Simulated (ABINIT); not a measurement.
# W (Tungsten): electron-phonon coupling, part 2 of 4

Wanted: the coupling constant λ of W (Tungsten) at ambient pressure.

ABINIT 10.8.3; DFT PBE, scalar-relativistic, plane waves, PseudoDojo norm-conserving pseudopotentials.

So far. Step 3 (Relaxation): The volume changes by +1.9 % in this run and stands +1.9 % from the first cell. Step 4 (Self-consistent run for the response): The cell stands at -0.23 GPa: the relaxation ran with a smoothed and higher cutoff, and the difference is a stress of the finite basis. The relaxed cell has a = 3.184 Å (conventional setting).

### Step 5. Zone-centre response

At q = 0 one unit cell holds all displacements. The response is solved for single atoms along the cell's directions, and symmetry skips those that follow from others. The crystal is treated as a metal, which screens a static field, so no field response is asked.

Input file dfpt_gamma.abi:

```

# common to the responses
getwfk_filepath "gso_WFK"
kptopt 2
nqpt 1
qpt 0.0 0.0 0.0
asr 0
chneut 0

# displacements
rfphon 1
rfatpol 1 1
rfdir 1 1 1
tolvrs 1.0d-10
prtwf 0
prtpot 1

# basis, mesh and filling
ecut 31.0
ngkpt 12 12 12
nshiftk 1
shiftk 0.0 0.0 0.0
istwfk *1
occopt 7
tsmear 0.01
nband 13
nstep 100
diemac 1000000.0
prtebands 0
prtgsr 0

# cell and atoms
acell 3*1.0 Angstrom
rprim 
    -1.592116235 1.592116235 1.592116235
    1.592116235 -1.592116235 1.592116235
    1.592116235 1.592116235 -1.592116235
ntypat 1
znucl 74
natom 1
typat 1
xred 
    0.0 0.0 0.0
pp_dirpath "./pseudo"
pseudos "W.upf"
```

On the command line:

```console
> OMP_NUM_THREADS=1 mpirun -n 4 abinit dfpt_gamma.abi > dfpt_gamma.log
```

Numbers of over 12 decimals in the logs are rounded to 6 here.

dfpt_gamma.abo, the main output file:

```text
[banners, grids, parts of the stress and lines that vanish by symmetry left out]
- input  file    -> dfpt_gamma.abi
- output file    -> dfpt_gamma.abo
- root for input  files -> dfpt_gammai
- root for output files -> dfpt_gammao

 Symmetries : space group Im -3 m (#229); Bravais cI (body-center cubic)
================================================================================
 Values of the parameters that define the memory need of the present run (RF).
     intxc =       0      iscf =       7    lmnmax =       8     lnmax =       8
     mgfft =      30  mpssoang =       4    mqgrid =    3001     natom =       1
  nloc_mem =       1    nspden =       1   nspinor =       1    nsppol =       1
      nsym =      48    n1xccc =    2501    ntypat =       1    occopt =       7
   xclevel =       2
-    mband =          13        mffmem =           1         mkmem =         217
-   mkqmem =         217        mk1mem =         217           mpw =         935
      nfft =       27000          nkpt =         868
- my_mband =          13
================================================================================
================================================================================

--------------------------------------------------------------------------------
------------- Echo of variables that govern the present computation ------------
--------------------------------------------------------------------------------
-
- outvars: echo of selected default values
-   iomode0 =  0 , fftalg0 =312 , wfoptalg0 =  0
-
- outvars: echo of global parameters not present in the input file
-  max_nthreads =    1
-
 -outvars: echo values of preprocessed input variables --------
            acell      1.8897261259E+00  1.8897261259E+00  1.8897261259E+00 Bohr
              amu      1.83850000E+02
              asr           0
           chneut           0
             ecut      3.10000000E+01 Hartree
-          fftalg         312
           istwfk        1    0    0    0    0    0    1    0    0    0
                         0    0    0    0    0    0    0    0    0    0
                         0    0    0    0    0    0    0    0    0    0
                         0    0    0    0    0    0    0    0    0    0
                         0    0    0    0    0    0    0    0    0    0
                       outvar_i_n : Printing only first  50 k-points.
              ixc     -101130
              kpt      0.00000000E+00  0.00000000E+00  0.00000000E+00
                       8.33333333E-02  0.00000000E+00  0.00000000E+00
                       1.66666667E-01  0.00000000E+00  0.00000000E+00
                       2.50000000E-01  0.00000000E+00  0.00000000E+00
                       [...]
                       outvar_i_n : Printing only first  50 k-points.
           kptopt           2
         kptrlatt       12    0    0      0   12    0      0    0   12
          kptrlen      6.25338995E+01
P           mkmem         217
P          mkqmem         217
P          mk1mem         217
            natom           1
            nband          13
           nbdbuf           2
            ngfft          30      30      30
             nkpt         868
             nqpt           1
            nstep         100
             nsym          48
           ntypat           1
              occ      2.000000  2.000000  2.000000  2.000000  2.000000  2.000000
                       2.000000  0.000000  0.000000  0.000000  0.000000  0.000000
                       0.000000
                       2.000000  2.000000  2.000000  2.000000  2.000000  2.000000
                       [...]
                       prtocc : prtvol=0, do not print more k-points.
           occopt           7
        optdriver           1
        prtebands           0
           prtgsr           0
           prtpot           1
            prtwf           0
           rfphon           1
            rprim     -1.5921162350E+00  1.5921162350E+00  1.5921162350E+00
                       1.5921162350E+00 -1.5921162350E+00  1.5921162350E+00
                       1.5921162350E+00  1.5921162350E+00 -1.5921162350E+00
          spgroup         229
           symrel      1  0  0   0  1  0   0  0  1      -1  0  0   0 -1  0   0  0 -1
                      -1 -1 -1   0  0  1   0  1  0       1  1  1   0  0 -1   0 -1  0
                       0  1  0   1  0  0  -1 -1 -1       0 -1  0  -1  0  0   1  1  1
                       0  0  1  -1 -1 -1   1  0  0       0  0 -1   1  1  1  -1  0  0
                       [...]
           tolvrs      1.00000000E-10
            typat      1
              wtk        0.00058    0.00116    0.00116    0.00116    0.00116    0.00116
                         0.00058    0.00116    0.00116    0.00116    0.00116    0.00116
                         0.00116    0.00116    0.00116    0.00116    0.00116    0.00116
                         0.00116    0.00116    0.00116    0.00116    0.00116    0.00116
                       [...]
                       outvars : Printing only first  50 k-points.
            znucl       74.00000

================================================================================

 chkinp: Checking input parameters for consistency.

================================================================================
== DATASET  1 ==================================================================
-   mpi_nproc: 4, omp_nthreads: 1 (-1 if OMP is not activated)

--- !DatasetInfo
iteration_state: {dtset: 1, }
dimensions: {natom: 1, nkpt: 868, mband: 13, nsppol: 1, nspinor: 1, nspden: 1, mpw: 935, }
cutoff_energies: {ecut:  31.0, pawecutdg:  -1.0, }
electrons: {nelect:   1.40000000E+01, charge:   0.00000000E+00, occopt:   7.00000000E+00, tsmear:   1.00000000E-02, }
meta: {optdriver: 1, rfphon: 1, }
...

 mkfilename: getwfk from: gso_WFK

 Real(R)+Recip(G) space primitive vectors, cartesian coordinates (Bohr,Bohr^-1):
 R(1)= -3.0086636  3.0086636  3.0086636  G(1)=  0.0000000  0.1661867  0.1661867
 R(2)=  3.0086636 -3.0086636  3.0086636  G(2)=  0.1661867  0.0000000  0.1661867
 R(3)=  3.0086636  3.0086636 -3.0086636  G(3)=  0.1661867  0.1661867  0.0000000
 Unit cell volume ucvol=  1.0893838E+02 bohr^3
 Angles (23,13,12)=  1.09471221E+02  1.09471221E+02  1.09471221E+02 degrees
 setup1 : take into account q-point for computing boxcut.

 getcut: wavevector=  0.0000  0.0000  0.0000  ngfft=  30  30  30
         ecut(hartree)=     31.000   => boxcut(ratio)=   2.29689

 getcut : COMMENT -
  Note that boxcut > 2.2 ; recall that boxcut=Gcut(box)/Gcut(sphere) = 2
  is sufficient for exact treatment of convolution.
  Such a large boxcut is a waste : you could raise ecut
  e.g. ecut=   40.886858 Hartrees makes boxcut=2

--- Pseudopotential description ------------------------------------------------
- pspini: atom type   1  psp file is ./pseudo/W.upf

   1.63903531E+02                                ecore*ucvol(ha*bohr**3)
--------------------------------------------------------------------------------

 ==>  initialize data related to q vector <==

 The list of irreducible perturbations for this q vector is:
    1)    idir= 1    ipert=   1

================================================================================

 The perturbation idir=   2  ipert=   1 is
 symmetric of a previously calculated perturbation.
 So, its SCF calculation is not needed.

 The perturbation idir=   3  ipert=   1 is
 symmetric of a previously calculated perturbation.
 So, its SCF calculation is not needed.

--------------------------------------------------------------------------------
 Perturbation wavevector (in red.coord.)   0.000000  0.000000  0.000000
 Perturbation : displacement of atom   1   along direction   1
 Found     6 symmetries that leave the perturbation invariant.
 symkpt : the number of k-points, thanks to the symmetries,
 is reduced to   189 .

--------------------------------------------------------------------------------

--------------------------------------------------------------------------------

 dfpt_looppert : total number of electrons, from k and k+q
  fully or partially occupied states are    1.400000E+01 and    1.400000E+01.
 Initialisation of the first-order wave-functions :
  ireadwf=   0

--- !BeginCycle
iteration_state: {dtset: 1, }
solver: {iscf: 7, nstep: 100, nline: 4, wfoptalg: 0, }
tolerances: {tolvrs: 1.00E-10, }
...

     iter   2DEtotal(Ha)        deltaE(Ha) residm    vres2
-ETOT  1  0.385798     -1.369E+03 3.679E+00 2.842E+02
 ETOT  2  1.98538398021242E-03 -3.838E-01 7.964E-02 5.443E+00
 ETOT  3 -1.38295390485155E-04 -2.124E-03 2.508E-04 2.290E-01
 ETOT  4 -2.33147783916365E-04 -9.485E-05 4.306E-05 6.133E-03
 ETOT  5 -2.36109223720860E-04 -2.961E-06 2.583E-07 7.003E-06
 ETOT  6 -2.36111666168881E-04 -2.442E-09 3.445E-08 1.182E-08
 ETOT  7 -2.36111678674433E-04 -1.251E-11 4.942E-10 1.453E-10
 ETOT  8 -2.36111679811302E-04 -1.137E-12 6.546E-11 1.464E-13

 At SCF step    8       vres2   =  1.46E-13 < tolvrs=  1.00E-10 =>converged.
================================================================================

 ----iterations are completed or convergence reached----

 Mean square residual over all n,k,spin=   44.228E-15; max=  65.462E-12

 Thirteen components of 2nd-order total energy (hartree) are
 1,2,3: 0th-order hamiltonian combined with 1st-order wavefunctions
     kin0=   8.89540943E+02 eigvalue=   3.92453813E+01  local=  -7.32818406E+02
 4,5,6: 1st-order hamiltonian combined with 1st and 0th-order wfs
 loc psp =  -1.82971956E+03  Hartree=   3.88434916E+02     xc=  -8.94393253E+01
 note that "loc psp" includes a xc core correction that could be resolved
 7,8,9: eventually, occupation + non-local contributions
    edocc=   2.71782558E+02     enl0=   6.02867164E+02   enl1=  -9.09506903E+02
 1-9 gives the relaxation energy (to be shifted if some occ is /=2.0)
   erelax=  -1.36961323E+03
 10,11,12 Non-relaxation  contributions : frozen-wavefunctions and Ewald
 fr.local=   8.87202227E+02 fr.nonlo=   4.54753051E+02  Ewald=   0.00000000E+00
 13,14 Frozen wf xc core corrections (1) and (2)
 frxc 1  =  -1.53738927E+02  frxc 2 =   1.81396643E+02
 Resulting in :
 2DEtotal=   -0.2361116800E-03 Ha. Also 2DEtotal=   -0.642492612272E-02 eV
    (2DErelax=   -1.3696132298E+03 Ha. 2DEnonrelax=    1.3696129937E+03 Ha)
    (  non-var. 2DEtotal :   -2.3615512569E-04 Ha)

================================================================================

 ---- first-order wavefunction calculations are completed ----

 ==> Compute Derivative Database <==

  2nd-order matrix (non-cartesian coordinates, masses not included,
   asr not included )
     j1       j2             matrix element
  dir pert dir pert     real part     imaginary part

   1    1   1    1        -0.0002361557         0.0000000000
   1    1   2    1         0.0000787186         0.0000000000
   1    1   3    1         0.0000787186         0.0000000000
   1    1   2    3         0.0000000000         0.0000000000
   1    1   3    3         0.0000000000         0.0000000000

   2    1   1    1         0.0000787186         0.0000000000
   2    1   2    1        -0.0002361557         0.0000000000
   2    1   3    1         0.0000787186         0.0000000000
   2    1   1    3         0.0000000000         0.0000000000
   2    1   3    3         0.0000000000         0.0000000000

   3    1   1    1         0.0000787186         0.0000000000
   3    1   2    1         0.0000787186         0.0000000000
   3    1   3    1        -0.0002361557         0.0000000000
   3    1   1    3         0.0000000000         0.0000000000
   3    1   2    3         0.0000000000         0.0000000000

   1    3   2    1         0.0000000000         0.0000000000
   1    3   3    1         0.0000000000         0.0000000000

   2    3   1    1         0.0000000000         0.0000000000
   2    3   3    1         0.0000000000         0.0000000000

   3    3   1    1         0.0000000000         0.0000000000
   3    3   2    1         0.0000000000         0.0000000000

  Dynamical matrix, in cartesian coordinates,
   if specified in the inputs, asr has been imposed
     j1       j2             matrix element
  dir pert dir pert     real part    imaginary part

   1    1   1    1        -0.0000086962         0.0000000000
   1    1   2    1        -0.0000000000         0.0000000000
   1    1   3    1        -0.0000000000         0.0000000000

   2    1   1    1        -0.0000000000         0.0000000000
   2    1   2    1        -0.0000086962         0.0000000000
   2    1   3    1        -0.0000000000         0.0000000000

   3    1   1    1        -0.0000000000         0.0000000000
   3    1   2    1        -0.0000000000         0.0000000000
   3    1   3    1        -0.0000086962         0.0000000000

  Phonon wavevector (reduced coordinates) :  0.00000  0.00000  0.00000
 Phonon energies in Hartree :
  -5.093931E-06 -5.093931E-06 -5.093930E-06
 Phonon frequencies in cm-1    :
- -1.117989E+00 -1.117989E+00 -1.117988E+00

== END DATASET(S) ==============================================================
================================================================================

 -outvars: echo values of variables after computation
            acell      1.8897261259E+00  1.8897261259E+00  1.8897261259E+00 Bohr
           etotal     -2.3611167981E-04
            fcart      0.0000000000E+00  0.0000000000E+00  0.0000000000E+00
           strten      0.0000000000E+00  0.0000000000E+00  0.0000000000E+00
================================================================================
```

Wall time 28 s (4 MPI ranks of Intel Xeon Platinum 8259CL at 2.50GHz (Skylake/Cascade Lake), shared host); 1.9 min of CPU time.

With one atom there are acoustic modes alone, which should vanish; they come out at 1.12 cm⁻¹ in size, the error that the sum rule removes later.

### Step 6. Phonons on a q mesh

Linear response treats each wavevector of the 4×4×4 mesh in the unit cell; the first-order potentials are kept for the electron-phonon matrix elements.

Input file dfpt_q.abi:

```
ndtset 7

# wavevectors
qpt1 0.25 0.0 0.0
qpt2 0.5 0.0 0.0
qpt3 0.25 0.25 0.0
qpt4 0.25 0.25 0.25
qpt5 -0.25 0.25 0.25
qpt6 0.5 0.5 0.25
qpt7 0.5 0.5 0.5

# displacements
getwfk_filepath "gso_WFK"
getwfq_filepath "gso_WFK"
kptopt 3
nqpt 1
rfphon 1
rfatpol 1 1
rfdir 1 1 1
tolvrs 1.0d-10
prtwf 0
prtpot 1

# basis, mesh and filling
ecut 31.0
ngkpt 12 12 12
nshiftk 1
shiftk 0.0 0.0 0.0
istwfk *1
occopt 7
tsmear 0.01
nband 13
nstep 100
diemac 1000000.0
prtebands 0
prtgsr 0

# cell and atoms
acell 3*1.0 Angstrom
rprim 
    -1.592116235 1.592116235 1.592116235
    1.592116235 -1.592116235 1.592116235
    1.592116235 1.592116235 -1.592116235
ntypat 1
znucl 74
natom 1
typat 1
xred 
    0.0 0.0 0.0
pp_dirpath "./pseudo"
pseudos "W.upf"
```

On the command line:

```console
> OMP_NUM_THREADS=1 mpirun -n 4 abinit dfpt_q.abi > dfpt_q.log
```

dfpt_q.abo, the main output file:

```text
[banners, grids, parts of the stress and lines that vanish by symmetry left out]
- input  file    -> dfpt_q.abi
- output file    -> dfpt_q.abo
- root for input  files -> dfpt_qi
[...]
DATASET    1 : space group Im -3 m (#229); Bravais cI (body-center cubic)
[...]
nfft =       27000          nkpt =        1728
[...]
DATASET    2 : space group Im -3 m (#229); Bravais cI (body-center cubic)
[...]
nfft =       27000          nkpt =        1728
[...]
DATASET    3 : space group Im -3 m (#229); Bravais cI (body-center cubic)
[...]
nfft =       27000          nkpt =        1728
[...]
DATASET    4 : space group Im -3 m (#229); Bravais cI (body-center cubic)
[...]
nfft =       27000          nkpt =        1728
[...]
DATASET    5 : space group Im -3 m (#229); Bravais cI (body-center cubic)
[...]
nfft =       27000          nkpt =        1728
[...]
DATASET    6 : space group Im -3 m (#229); Bravais cI (body-center cubic)
[...]
nfft =       27000          nkpt =        1728
[...]
DATASET    7 : space group Im -3 m (#229); Bravais cI (body-center cubic)
[...]
nfft =       27000          nkpt =        1728
[...]
== DATASET  1 ==================================================================
[...]
cutoff_energies: {ecut:  31.0, pawecutdg:  -1.0, }
[...]
Perturbation : displacement of atom   1   along direction   1
[...]
-ETOT  1   16.859618970628     -1.746E+03 3.867E+00 2.924E+05
 ETOT  2   32.115864570654      1.526E+01 4.385E-01 6.165E+05
 ETOT  3   3.960418     -2.816E+01 1.168E-01 3.253E+03
 ETOT  4   3.801719     -1.587E-01 1.957E-03 1.312E+01
 ETOT  5   3.801108     -6.110E-04 1.442E-04 2.964E-02
[...]
At SCF step   11       vres2   =  1.11E-11 < tolvrs=  1.00E-10 =>converged.
[...]
Perturbation : displacement of atom   1   along direction   2
[...]
-ETOT  1   2.220853     -1.383E+03 3.582E+00 2.576E+02
[...]
At SCF step    9       vres2   =  2.14E-11 < tolvrs=  1.00E-10 =>converged.
[...]
Phonon wavevector (reduced coordinates) :  0.25000  0.00000  0.00000
 Phonon energies in Hartree :
[...]
Phonon frequencies in cm-1    :
-  9.805715E+01  9.863655E+01  1.592794E+02
[...]
== DATASET  2 ==================================================================
[...]
cutoff_energies: {ecut:  31.0, pawecutdg:  -1.0, }
[...]
Perturbation : displacement of atom   1   along direction   1
[...]
-ETOT  1   10.097943842492     -1.737E+03 3.597E+00 2.119E+04
[...]
At SCF step    9       vres2   =  4.94E-11 < tolvrs=  1.00E-10 =>converged.
[...]
Perturbation : displacement of atom   1   along direction   2
[...]
-ETOT  1   4.090643     -1.397E+03 3.589E+00 2.673E+02
[...]
At SCF step    8       vres2   =  2.04E-11 < tolvrs=  1.00E-10 =>converged.
[...]
Phonon wavevector (reduced coordinates) :  0.50000  0.00000  0.00000
 Phonon energies in Hartree :
[...]
Phonon frequencies in cm-1    :
-  1.247762E+02  1.470349E+02  2.165136E+02
[...]
== DATASET  3 ==================================================================
[...]
cutoff_energies: {ecut:  31.0, pawecutdg:  -1.0, }
[...]
Perturbation : displacement of atom   1   along direction   1
[...]
-ETOT  1   7.510392     -1.554E+03 4.296E+00 1.269E+04
[...]
Perturbation : displacement of atom   1   along direction   3
[...]
-ETOT  1   4.614201     -1.397E+03 5.008E+00 6.139E+02
[...]
Phonon wavevector (reduced coordinates) :  0.25000  0.25000  0.00000
 Phonon energies in Hartree :
[...]
Phonon frequencies in cm-1    :
-  1.467655E+02  1.641765E+02  1.923809E+02
[...]
== DATASET  4 ==================================================================
[...]
cutoff_energies: {ecut:  31.0, pawecutdg:  -1.0, }
[...]
Perturbation : displacement of atom   1   along direction   1
[...]
-ETOT  1   6.977104     -1.567E+03 6.099E+00 4.846E+03
[...]
Phonon wavevector (reduced coordinates) :  0.25000  0.25000  0.25000
 Phonon energies in Hartree :
[...]
Phonon frequencies in cm-1    :
-  1.740106E+02  1.740106E+02  1.740106E+02
[...]
== DATASET  5 ==================================================================
[...]
cutoff_energies: {ecut:  31.0, pawecutdg:  -1.0, }
[...]
Perturbation : displacement of atom   1   along direction   1
[...]
-ETOT  1   8.939861     -1.565E+03 3.808E+00 4.482E+04
[...]
Phonon wavevector (reduced coordinates) : -0.25000  0.25000  0.25000
 Phonon energies in Hartree :
[...]
Phonon frequencies in cm-1    :
-  1.274363E+02  1.274363E+02  1.962448E+02
[...]
== DATASET  6 ==================================================================
[...]
cutoff_energies: {ecut:  31.0, pawecutdg:  -1.0, }
[...]
Perturbation : displacement of atom   1   along direction   1
[...]
-ETOT  1   8.250035     -1.642E+03 4.663E+00 9.217E+03
[...]
Perturbation : displacement of atom   1   along direction   3
[...]
-ETOT  1   7.626170     -1.490E+03 4.757E+00 7.574E+03
[...]
At SCF step   11       vres2   =  1.91E-12 < tolvrs=  1.00E-10 =>converged.
[...]
Phonon wavevector (reduced coordinates) :  0.50000  0.50000  0.25000
 Phonon energies in Hartree :
[...]
Phonon frequencies in cm-1    :
-  1.501748E+02  1.831281E+02  1.986562E+02
[...]
== DATASET  7 ==================================================================
[...]
cutoff_energies: {ecut:  31.0, pawecutdg:  -1.0, }
[...]
Perturbation : displacement of atom   1   along direction   1
[...]
-ETOT  1   6.844802     -1.567E+03 4.608E+00 2.861E+03
[...]
ETOT  8   5.862743     -1.265E-09 4.240E-10 2.344E-10
 ETOT  9   5.862743     -5.048E-11 1.074E-11 7.655E-13
 At SCF step    9       vres2   =  7.66E-13 < tolvrs=  1.00E-10 =>converged.
[...]
Phonon wavevector (reduced coordinates) :  0.50000  0.50000  0.50000
 Phonon energies in Hartree :
[...]
Phonon frequencies in cm-1    :
-  1.761524E+02  1.761524E+02  1.761524E+02
[...]
fcart7     0.0000000000E+00  0.0000000000E+00  0.0000000000E+00
       
================================================================================
```

Run time: 41 min. Hardware: 4 MPI ranks; 2.7 h of CPU time.

Numbers from this step:

| Property | Result |
| --- | --- |
| lowest mode on the q mesh (acoustic ones at the zone centre apart) | 98.06 cm⁻¹ |

Frequencies (cm⁻¹) before the sum rule at the irreducible wavevectors but Γ, which is solved apart; negative means imaginary. Frequencies by wavevector:

```tsv
q (fractions)	star	mode 1	mode 2	mode 3
0.25 0 0	12	98.06	98.64	159.3
0.5 0 0	6	124.8	147	216.5
0.25 0.25 0	24	146.8	164.2	192.4
0.25 0.25 0.25	2	174	174	174
-0.25 0.25 0.25	6	127.4	127.4	196.2
0.5 0.5 0.25	12	150.2	183.1	198.7
0.5 0.5 0.5	1	176.2	176.2	176.2
```

[end of part 2 of 4]

[Host names and launcher messages were left out of these logs when they were recorded.]

[Logs are printed without paths, hosts, clocks, repeated set-up lines and the standing remarks that a program may print on its own settings, such as how far it seeks lower states.]

[Hosts, paths, dates, database ids (printed as entryN), source tags and the programs' standing remarks are cut or masked in the printed files.]
